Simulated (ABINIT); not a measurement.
# A GW chain in ABINIT: GaP (P6_3mc), part 2 of 3

Aim: the G0W0 gap of GaP (P6_3mc) on LDA, step by step.

ABINIT 10.8.3; LDA and many-body steps on it, plane waves. Known limits of the many-body steps: not at the basis limit; no spin-orbit coupling; coarse k mesh.

So far. Step 2 (Ground state): The gap is direct, at Γ.

## Step 3: Bands along the symmetry lines

Level of this step: DFT, LDA, plane waves, norm-conserving pseudopotentials (ABINIT).

The cheap functional maps the bands first; the places of the edges decide which points the dearer methods must see.

Input file run.abi:

```
acell 3*1.0 Angstrom
rprim 
  3.841718884622 -0.000000000005 0.000000000000
  -1.920859442307 3.327026148284 0.000000000000
  0.000000000000 0.000000000000 6.332932730000
ntypat 2
znucl 31 15
natom 4
typat 1 1 2 2
xred 
  0.666666666667 0.333333333333 0.500054490000
  0.333333333333 0.666666666667 0.000054490000
  0.666666666667 0.333333333333 0.873945510000
  0.333333333333 0.666666666667 0.373945510000
pp_dirpath "pseudos"
pseudos "Ga.upf, P.upf"
ecut 45
iscf -2
irdden 1
kptopt 0
nkpt 75
kpt 
  0.00000000 0.00000000 0.00000000
  0.06250000 0.00000000 0.00000000
  0.12500000 0.00000000 0.00000000
  0.18750000 0.00000000 0.00000000
  0.25000000 0.00000000 0.00000000
  0.31250000 0.00000000 0.00000000
  0.37500000 0.00000000 0.00000000
  0.43750000 0.00000000 0.00000000
  0.50000000 0.00000000 0.00000000
  0.47916667 0.04166667 0.00000000
  0.45833333 0.08333333 0.00000000
  0.43750000 0.12500000 0.00000000
  0.41666666 0.16666666 0.00000000
  0.39583333 0.20833333 0.00000000
  0.37500000 0.25000000 0.00000000
  0.35416666 0.29166666 0.00000000
  0.33333333 0.33333333 0.00000000
  0.29166666 0.29166666 0.00000000
  0.25000000 0.25000000 0.00000000
  0.20833333 0.20833333 0.00000000
  0.16666666 0.16666666 0.00000000
  0.12500000 0.12500000 0.00000000
  0.08333333 0.08333333 0.00000000
  0.04166667 0.04166667 0.00000000
  0.00000000 0.00000000 0.00000000
  0.00000000 0.00000000 0.06250000
  0.00000000 0.00000000 0.12500000
  0.00000000 0.00000000 0.18750000
  0.00000000 0.00000000 0.25000000
  0.00000000 0.00000000 0.31250000
  0.00000000 0.00000000 0.37500000
  0.00000000 0.00000000 0.43750000
  0.00000000 0.00000000 0.50000000
  0.06250000 0.00000000 0.50000000
  0.12500000 0.00000000 0.50000000
  0.18750000 0.00000000 0.50000000
  0.25000000 0.00000000 0.50000000
  0.31250000 0.00000000 0.50000000
  0.37500000 0.00000000 0.50000000
  0.43750000 0.00000000 0.50000000
  0.50000000 0.00000000 0.50000000
  0.47916667 0.04166667 0.50000000
  0.45833333 0.08333333 0.50000000
  0.43750000 0.12500000 0.50000000
  0.41666666 0.16666666 0.50000000
  0.39583333 0.20833333 0.50000000
  0.37500000 0.25000000 0.50000000
  0.35416666 0.29166666 0.50000000
  0.33333333 0.33333333 0.50000000
  0.29166666 0.29166666 0.50000000
  0.25000000 0.25000000 0.50000000
  0.20833333 0.20833333 0.50000000
  0.16666666 0.16666666 0.50000000
  0.12500000 0.12500000 0.50000000
  0.08333333 0.08333333 0.50000000
  0.04166667 0.04166667 0.50000000
  0.00000000 0.00000000 0.50000000
  0.50000000 0.00000000 0.50000000
  0.50000000 0.00000000 0.43750000
  0.50000000 0.00000000 0.37500000
  0.50000000 0.00000000 0.31250000
  0.50000000 0.00000000 0.25000000
  0.50000000 0.00000000 0.18750000
  0.50000000 0.00000000 0.12500000
  0.50000000 0.00000000 0.06250000
  0.50000000 0.00000000 0.00000000
  0.33333333 0.33333333 0.50000000
  0.33333333 0.33333333 0.43750000
  0.33333333 0.33333333 0.37500000
  0.33333333 0.33333333 0.31250000
  0.33333333 0.33333333 0.25000000
  0.33333333 0.33333333 0.18750000
  0.33333333 0.33333333 0.12500000
  0.33333333 0.33333333 0.06250000
  0.33333333 0.33333333 0.00000000
istwfk *1
nband 33
nbdbuf 2
tolwfr 1e-08
nstep 40
prtwf 0
prtvol 0
indata_prefix "in"
outdata_prefix "out"
tmpdata_prefix "tmp"
```

On the command line:

```
$ OMP_NUM_THREADS=1 mpirun -n 4 abinit run.abi > log
```

Numbers of over 12 decimals in the logs are rounded to 6 here.

The log of the run:

```text
.Version 10.8.3 of ABINIT. v10.8.2 released Aug 2026.

 Symmetries : space group P6_3 m c (#186); Bravais hP (primitive hexag.)
[... echo of the input left out ...]
== DATASET  1 ==================================================================
-   mpi_nproc: 4, omp_nthreads: 1 (-1 if OMP is not activated)

--- !DatasetInfo
iteration_state: {dtset: 1, }
dimensions: {natom: 4, nkpt: 75, mband: 33, nsppol: 1, nspinor: 1, nspden: 1, mpw: 7911, }
cutoff_energies: {ecut:  45.0, pawecutdg:  -1.0, }
electrons: {nelect:   5.20000000E+01, charge:   0.00000000E+00, occopt:   1.00000000E+00, tsmear:   1.00000000E-02, }

 Real(R)+Recip(G) space primitive vectors, cartesian coordinates (Bohr,Bohr^-1):
 R(1)=  7.2597965  0.0000000  0.0000000  G(1)=  0.1377449  0.0795271  0.0000000
 R(2)= -3.6298983  6.2871682  0.0000000  G(2)=  0.0000000  0.1590541  0.0000000
 R(3)=  0.0000000  0.0000000 11.9675084  G(3)=  0.0000000  0.0000000  0.0835596
 Unit cell volume ucvol=  5.4623972E+02 bohr^3
 Angles (23,13,12)=  9.00000000E+01  9.00000000E+01  1.20000000E+02 degrees

 getcut: wavevector=  0.0000  0.0000  0.0000  ngfft=  45  45  75
         ecut(hartree)=     45.000   => boxcut(ratio)=   2.00704

--- Pseudopotential description ------------------------------------------------
- Ga Generated using ONCVPSP code by D. R. Hamann
- 31.00000  21.00000  180309                  znucl, zion, pspdat
12 -1012 2 -1 1858                            pspcod,pspxc,lmax,lloc,mmax
     nproj     2     2     2
  pspatm : epsatm=   21.89818218
         --- l  ekb(1:nproj) -->
             0    4.942386   -1.222782
             1   -5.724586   -1.365263
             2  -10.663097   -3.851155
 pspatm: atomic psp has been read  and splines computed

- P Generated using ONCVPSP code by D. R. Hamann
- 15.00000   5.00000  180309                  znucl, zion, pspdat
12 -1012 2 -1 1298                            pspcod,pspxc,lmax,lloc,mmax
     nproj     2     2     2
  pspatm : epsatm=    7.03163270
         --- l  ekb(1:nproj) -->
[...]
pspatm: atomic psp has been read  and splines computed

--------------------------------------------------------------------------------

================================================================================
 prteigrs : about to open file out_EIG
 Non-SCF case, kpt    1 (  0.00000  0.00000  0.00000), residuals and eigenvalues=
  3.25E-09  5.51E-09  3.92E-09  5.07E-09  2.17E-09  4.45E-09  1.58E-09  3.31E-09
  6.84E-09  8.01E-09  7.22E-09  9.75E-09  3.01E-09  8.00E-09  9.32E-09  8.19E-09
  3.76E-09  3.63E-09  9.34E-09  4.97E-09  6.63E-09  3.12E-09  9.27E-09  3.77E-09
[...]
2.29E-07
 -5.0602E+00 -5.0602E+00 -3.2649E+00 -3.2649E+00 -3.2648E+00 -3.2648E+00
 -3.2648E+00 -3.2648E+00 -3.5645E-01 -3.5352E-01 -3.5338E-01 -3.5338E-01
 -3.5287E-01 -3.5287E-01 -3.5042E-01 -3.5042E-01 -3.4976E-01 -3.4976E-01
[...]
1.12E-06
[...]
Non-SCF case, kpt   74 (  0.33333  0.33333  0.06250), residuals and eigenvalues=
[...]
Non-SCF case, kpt   75 (  0.33333  0.33333  0.00000), residuals and eigenvalues=
[...]
-1.7363E-01 -1.7363E-01 -3.8493E-02 -3.8493E-02  1.5784E-02  7.3988E-02
  7.3988E-02  8.3311E-02  2.6618E-01  3.6928E-01  3.6928E-01  4.3537E-01
[...]
--- !ResultsGS
iteration_state: {dtset: 1, }
comment   : Summary of ground state results
lattice_vectors:
- [  7.2597965,  -0.0000000,   0.0000000, ]
- [ -3.6298983,   6.2871682,   0.0000000, ]
- [  0.0000000,   0.0000000,  11.9675084, ]
lattice_lengths: [   7.25980,    7.25980,   11.96751, ]
lattice_angles: [ 90.000,  90.000, 120.000, ] # degrees, (23, 13, 12)
lattice_volume:   5.4623972E+02
convergence: {deltae:  0.000E+00, res2:  0.000E+00, residm:  9.998E-09, diffor:  0.000E+00, }
etotal    :  -5.09847610E+02
entropy   :   0.00000000E+00
fermie    :   1.90282554E-01
cartesian_stress_tensor: null
pressure_GPa: null
xred      :
- [  6.6667E-01,   3.3333E-01,   5.0005E-01, Ga]
- [  3.3333E-01,   6.6667E-01,   5.4490E-05, Ga]
- [  6.6667E-01,   3.3333E-01,   8.7395E-01,  P]
- [  3.3333E-01,   6.6667E-01,   3.7395E-01,  P]
cartesian_forces: null
force_length_stats: {min: null, max: null, mean: null, }

 Integrated electronic density in atomic spheres:
 ------------------------------------------------
 Atom  Sphere_radius  Integrated_density
[...]
================================================================================

 ----iterations are completed or convergence reached----

 Mean square residual over all n,k,spin=   52.131E-10; max=  99.977E-10
 reduced coordinates (array xred) for    4 atoms
[...]
0.666666666667      0.333333333333      0.873945510000
       0.333333333333      0.666666666667      0.373945510000

 cartesian coordinates (angstrom) at end:
    1      1.920859     1.109009     3.166811
    2      2.67e-12     2.218017     0.000345082
    3      1.920859     1.109009     5.534638
    4      2.67e-12     2.218017     2.368172
 length scales=  1.889726125908  1.889726125908  1.889726125908 bohr
              =  1.000000000000  1.000000000000  1.000000000000 angstroms
 prteigrs : about to open file out_EIG
 Eigenvalues (hartree) for nkpt=  75  k points:
 kpt#   1, nband= 33, wtk=  1.00000, kpt=  0.0000  0.0000  0.0000 (reduced coord)
[...]
kpt#   2, nband= 33, wtk=  1.00000, kpt=  0.0625  0.0000  0.0000 (reduced coord)
[...]
kpt#   3, nband= 33, wtk=  1.00000, kpt=  0.1250  0.0000  0.0000 (reduced coord)
[...]
kpt#  74, nband= 33, wtk=  1.00000, kpt=  0.3333  0.3333  0.0625 (reduced coord)
[...]
0.46604
 kpt#  75, nband= 33, wtk=  1.00000, kpt=  0.3333  0.3333  0.0000 (reduced coord)
[...]
-0.35041   -0.34979   -0.17363   -0.17363   -0.03849   -0.03849    0.01578    0.07399
   0.07399    0.08331    0.26618    0.36928    0.36928    0.43537    0.44014    0.44014
   0.45378

== END DATASET(S) ==============================================================
================================================================================

 -outvars: echo values of variables after computation  --------
            nband          33
             nkpt          75
          spgroup         186
 [... the other variables as echoed above ...]

 Calculation completed.
```

The job ended after 2.6 min (4 MPI ranks of Intel Xeon 6975P-C (Granite Rapids), shared host; peak memory 0.63 GiB).

Numbers from this step:

* gap: 1.189 eV
* k of the valence top: 0, 0, 0
* k of the conduction bottom: 0, 0, 0
* least direct gap: 1.189 eV

The gap is 1.189 eV, as in the run before at this level.

The electronic bands at the labelled points (eV, zero at the top of the highest filled band):

| point | band 23 | band 24 | band 25 | band 26 | band 27 | band 28 | band 29 | band 30 |
| --- | --- | --- | --- | --- | --- | --- | --- | --- |
| Γ | -1.26 | -0.19 | 0.00 | 0.00 | 1.19 | 1.61 | 3.55 | 3.55 |
| halfway | -3.21 | -2.16 | -1.07 | -0.68 | 1.87 | 2.90 | 4.19 | 4.50 |
| M | -4.25 | -2.78 | -2.52 | -1.22 | 1.37 | 2.72 | 3.68 | 4.55 |
| halfway | -4.29 | -3.50 | -2.64 | -2.21 | 2.67 | 3.05 | 4.01 | 5.33 |
| K | -4.75 | -3.16 | -3.16 | -2.91 | 2.07 | 4.87 | 4.87 | 6.67 |
| halfway | -3.70 | -2.88 | -1.31 | -1.22 | 3.14 | 3.17 | 3.89 | 4.10 |
| Γ | -1.26 | -0.19 | 0.00 | 0.00 | 1.19 | 1.61 | 3.55 | 3.55 |
| halfway | -1.11 | -1.11 | -0.23 | -0.23 | 1.39 | 2.51 | 3.76 | 3.76 |
| A | -0.71 | -0.71 | -0.71 | -0.71 | 1.96 | 1.96 | 4.33 | 4.33 |
| halfway | -2.49 | -2.49 | -1.54 | -1.54 | 2.30 | 2.30 | 4.29 | 4.29 |
| L | -2.21 | -2.21 | -2.13 | -2.13 | 1.52 | 1.52 | 2.92 | 2.92 |
| halfway | -3.31 | -3.31 | -1.89 | -1.89 | 2.16 | 2.16 | 3.98 | 3.98 |
| H | -4.02 | -4.02 | -1.76 | -1.76 | 2.34 | 2.34 | 4.67 | 4.67 |
| halfway | -2.42 | -2.42 | -2.22 | -2.22 | 3.05 | 3.05 | 4.26 | 4.26 |
| A | -0.71 | -0.71 | -0.71 | -0.71 | 1.96 | 1.96 | 4.33 | 4.33 |
| jump to L | -2.21 | -2.21 | -2.13 | -2.13 | 1.52 | 1.52 | 2.92 | 2.92 |
| halfway | -3.54 | -2.60 | -2.01 | -1.53 | 1.55 | 1.63 | 3.66 | 4.28 |
| M | -4.25 | -2.78 | -2.52 | -1.22 | 1.37 | 2.72 | 3.68 | 4.55 |
| jump to H | -4.02 | -4.02 | -1.76 | -1.76 | 2.34 | 2.34 | 4.67 | 4.67 |
| halfway | -4.56 | -3.31 | -2.51 | -2.51 | 2.85 | 3.51 | 3.51 | 6.23 |
| K | -4.75 | -3.16 | -3.16 | -2.91 | 2.07 | 4.87 | 4.87 | 6.67 |

## Step 4: Empty states on the mesh, 3×3×2 mesh, 136 bands

The sums over transitions need many empty states on a uniform mesh; this step solves for them.

Input file run.abi:

```
acell 3*1.0 Angstrom
rprim 
  3.841718884622 -0.000000000005 0.000000000000
  -1.920859442307 3.327026148284 0.000000000000
  0.000000000000 0.000000000000 6.332932730000
ntypat 2
znucl 31 15
natom 4
typat 1 1 2 2
xred 
  0.666666666667 0.333333333333 0.500054490000
  0.333333333333 0.666666666667 0.000054490000
  0.666666666667 0.333333333333 0.873945510000
  0.333333333333 0.666666666667 0.373945510000
pp_dirpath "pseudos"
pseudos "Ga.upf, P.upf"
ecut 45
ngkpt 3 3 2
nshiftk 1
shiftk 0 0 0
kptopt 1
chksymbreak 0
iscf -2
irdden 1
istwfk *1
nband 136
nbdbuf 12
tolwfr 1e-09
nstep 60
prtvol 0
indata_prefix "in"
outdata_prefix "out"
tmpdata_prefix "tmp"
```

The log of the run:

```text
.Version 10.8.3 of ABINIT. v10.8.2 released Aug 2026.

 Symmetries : space group P6_3 m c (#186); Bravais hP (primitive hexag.)
[... echo of the input left out ...]
== DATASET  1 ==================================================================
-   mpi_nproc: 4, omp_nthreads: 1 (-1 if OMP is not activated)

--- !DatasetInfo
iteration_state: {dtset: 1, }
dimensions: {natom: 4, nkpt: 6, mband: 136, nsppol: 1, nspinor: 1, nspden: 1, mpw: 7893, }
cutoff_energies: {ecut:  45.0, pawecutdg:  -1.0, }
electrons: {nelect:   5.20000000E+01, charge:   0.00000000E+00, occopt:   1.00000000E+00, tsmear:   1.00000000E-02, }

 Real(R)+Recip(G) space primitive vectors, cartesian coordinates (Bohr,Bohr^-1):
 R(1)=  7.2597965  0.0000000  0.0000000  G(1)=  0.1377449  0.0795271  0.0000000
 R(2)= -3.6298983  6.2871682  0.0000000  G(2)=  0.0000000  0.1590541  0.0000000
 R(3)=  0.0000000  0.0000000 11.9675084  G(3)=  0.0000000  0.0000000  0.0835596
 Unit cell volume ucvol=  5.4623972E+02 bohr^3
 Angles (23,13,12)=  9.00000000E+01  9.00000000E+01  1.20000000E+02 degrees

 getcut: wavevector=  0.0000  0.0000  0.0000  ngfft=  45  45  75
         ecut(hartree)=     45.000   => boxcut(ratio)=   2.00704

--- Pseudopotential description ------------------------------------------------
- Ga Generated using ONCVPSP code by D. R. Hamann
- 31.00000  21.00000  180309                  znucl, zion, pspdat
12 -1012 2 -1 1858                            pspcod,pspxc,lmax,lloc,mmax
     nproj     2     2     2
  pspatm : epsatm=   21.89818218
         --- l  ekb(1:nproj) -->
             0    4.942386   -1.222782
             1   -5.724586   -1.365263
             2  -10.663097   -3.851155
 pspatm: atomic psp has been read  and splines computed

- P Generated using ONCVPSP code by D. R. Hamann
- 15.00000   5.00000  180309                  znucl, zion, pspdat
12 -1012 2 -1 1298                            pspcod,pspxc,lmax,lloc,mmax
     nproj     2     2     2
  pspatm : epsatm=    7.03163270
         --- l  ekb(1:nproj) -->
[...]
pspatm: atomic psp has been read  and splines computed

--------------------------------------------------------------------------------

================================================================================
 prteigrs : about to open file out_EIG
 Non-SCF case, kpt    1 (  0.00000  0.00000  0.00000), residuals and eigenvalues=
  5.63E-10  6.69E-10  4.50E-10  4.94E-10  5.41E-10  4.47E-10  4.28E-10  2.29E-10
  4.83E-10  2.49E-10  1.92E-10  6.25E-10  1.98E-10  4.44E-10  2.66E-10  5.74E-10
  2.54E-10  2.59E-10  6.82E-10  1.05E-10  2.36E-10  3.30E-10  6.94E-10  8.88E-10
[...]
-5.0602E+00 -5.0602E+00 -3.2649E+00 -3.2649E+00 -3.2648E+00 -3.2648E+00
 -3.2648E+00 -3.2648E+00 -3.5645E-01 -3.5352E-01 -3.5338E-01 -3.5338E-01
 -3.5287E-01 -3.5287E-01 -3.5042E-01 -3.5042E-01 -3.4976E-01 -3.4976E-01
[...]
2.2184E+00  2.2692E+00  2.2986E+00  2.3096E+00  2.3096E+00  2.3382E+00
  2.3382E+00  2.3645E+00  2.3645E+00  2.3906E+00  2.3908E+00  2.4012E+00
  2.4038E+00  2.4038E+00  2.4280E+00  2.4349E+00
 prteigrs : prtvol=0 or 1, do not print more k-points.

--- !ResultsGS
iteration_state: {dtset: 1, }
comment   : Summary of ground state results
lattice_vectors:
- [  7.2597965,  -0.0000000,   0.0000000, ]
- [ -3.6298983,   6.2871682,   0.0000000, ]
- [  0.0000000,   0.0000000,  11.9675084, ]
lattice_lengths: [   7.25980,    7.25980,   11.96751, ]
lattice_angles: [ 90.000,  90.000, 120.000, ] # degrees, (23, 13, 12)
lattice_volume:   5.4623972E+02
convergence: {deltae:  0.000E+00, res2:  0.000E+00, residm:  9.964E-10, diffor:  0.000E+00, }
etotal    :  -5.09847610E+02
entropy   :   0.00000000E+00
fermie    :   1.90282554E-01
cartesian_stress_tensor: null
pressure_GPa: null
xred      :
- [  6.6667E-01,   3.3333E-01,   5.0005E-01, Ga]
- [  3.3333E-01,   6.6667E-01,   5.4490E-05, Ga]
- [  6.6667E-01,   3.3333E-01,   8.7395E-01,  P]
- [  3.3333E-01,   6.6667E-01,   3.7395E-01,  P]
cartesian_forces: null
force_length_stats: {min: null, max: null, mean: null, }

 Integrated electronic density in atomic spheres:
 ------------------------------------------------
 Atom  Sphere_radius  Integrated_density
[...]
================================================================================

 ----iterations are completed or convergence reached----

 Mean square residual over all n,k,spin=   42.919E-11; max=  99.641E-11
 reduced coordinates (array xred) for    4 atoms
[...]
0.666666666667      0.333333333333      0.873945510000
       0.333333333333      0.666666666667      0.373945510000

 cartesian coordinates (angstrom) at end:
    1      1.920859     1.109009     3.166811
    2      2.67e-12     2.218017     0.000345082
    3      1.920859     1.109009     5.534638
    4      2.67e-12     2.218017     2.368172
 length scales=  1.889726125908  1.889726125908  1.889726125908 bohr
              =  1.000000000000  1.000000000000  1.000000000000 angstroms
 prteigrs : about to open file out_EIG
 Eigenvalues (hartree) for nkpt=   6  k points:
 kpt#   1, nband=136, wtk=  0.05556, kpt=  0.0000  0.0000  0.0000 (reduced coord)
[...]
2.21836    2.26918    2.29860    2.30964    2.30964    2.33820    2.33820    2.36454
   2.36454    2.39061    2.39080    2.40124    2.40380    2.40384    2.42796    2.43494
 prteigrs : prtvol=0 or 1, do not print more k-points.

== END DATASET(S) ==============================================================
================================================================================

 -outvars: echo values of variables after computation  --------
            nband         136
             nkpt           6
          spgroup         186
 [... the other variables as echoed above ...]

 Calculation completed.
```

Wall time 2.2 min (4 MPI ranks); peak memory 0.45 GiB.

This step gave:

* gap: 1.189 eV
* k of the valence top: 0, 0, 0
* k of the conduction bottom: 0, 0, 0
* least direct gap: 1.189 eV
* k points computed: 6
* lowest point of the top converged band, above the valence top: 54.6630 eV

On this mesh the gap is 1.189 eV.

(Part 2 of 3 ends here.)

[Paths, hosts, dates, memory and timing lines, banners, echoed tables and standing remarks are left out of the program output.]

[Logs are printed without paths, hosts, clocks, repeated set-up lines and the standing remarks that a program may print on its own settings, such as how far it seeks lower states.]

[Runs of the session that timed out or met a known fault of the program may be left out.]

[Hosts, paths, dates, database ids (printed as entryN), source tags and the programs' standing remarks are cut or masked in the printed files.]

[G0W0 gaps are taken among the corrected bands and points alone; a level outside them can change the order at an edge.]

[Where the unnamed code stands beside ABINIT at settings called matched, ABINIT's density can come from a denser mesh and the files from another edition; pairs whose starting gaps differed by over 0.03 eV were left out, so agreement reads better than it is.]
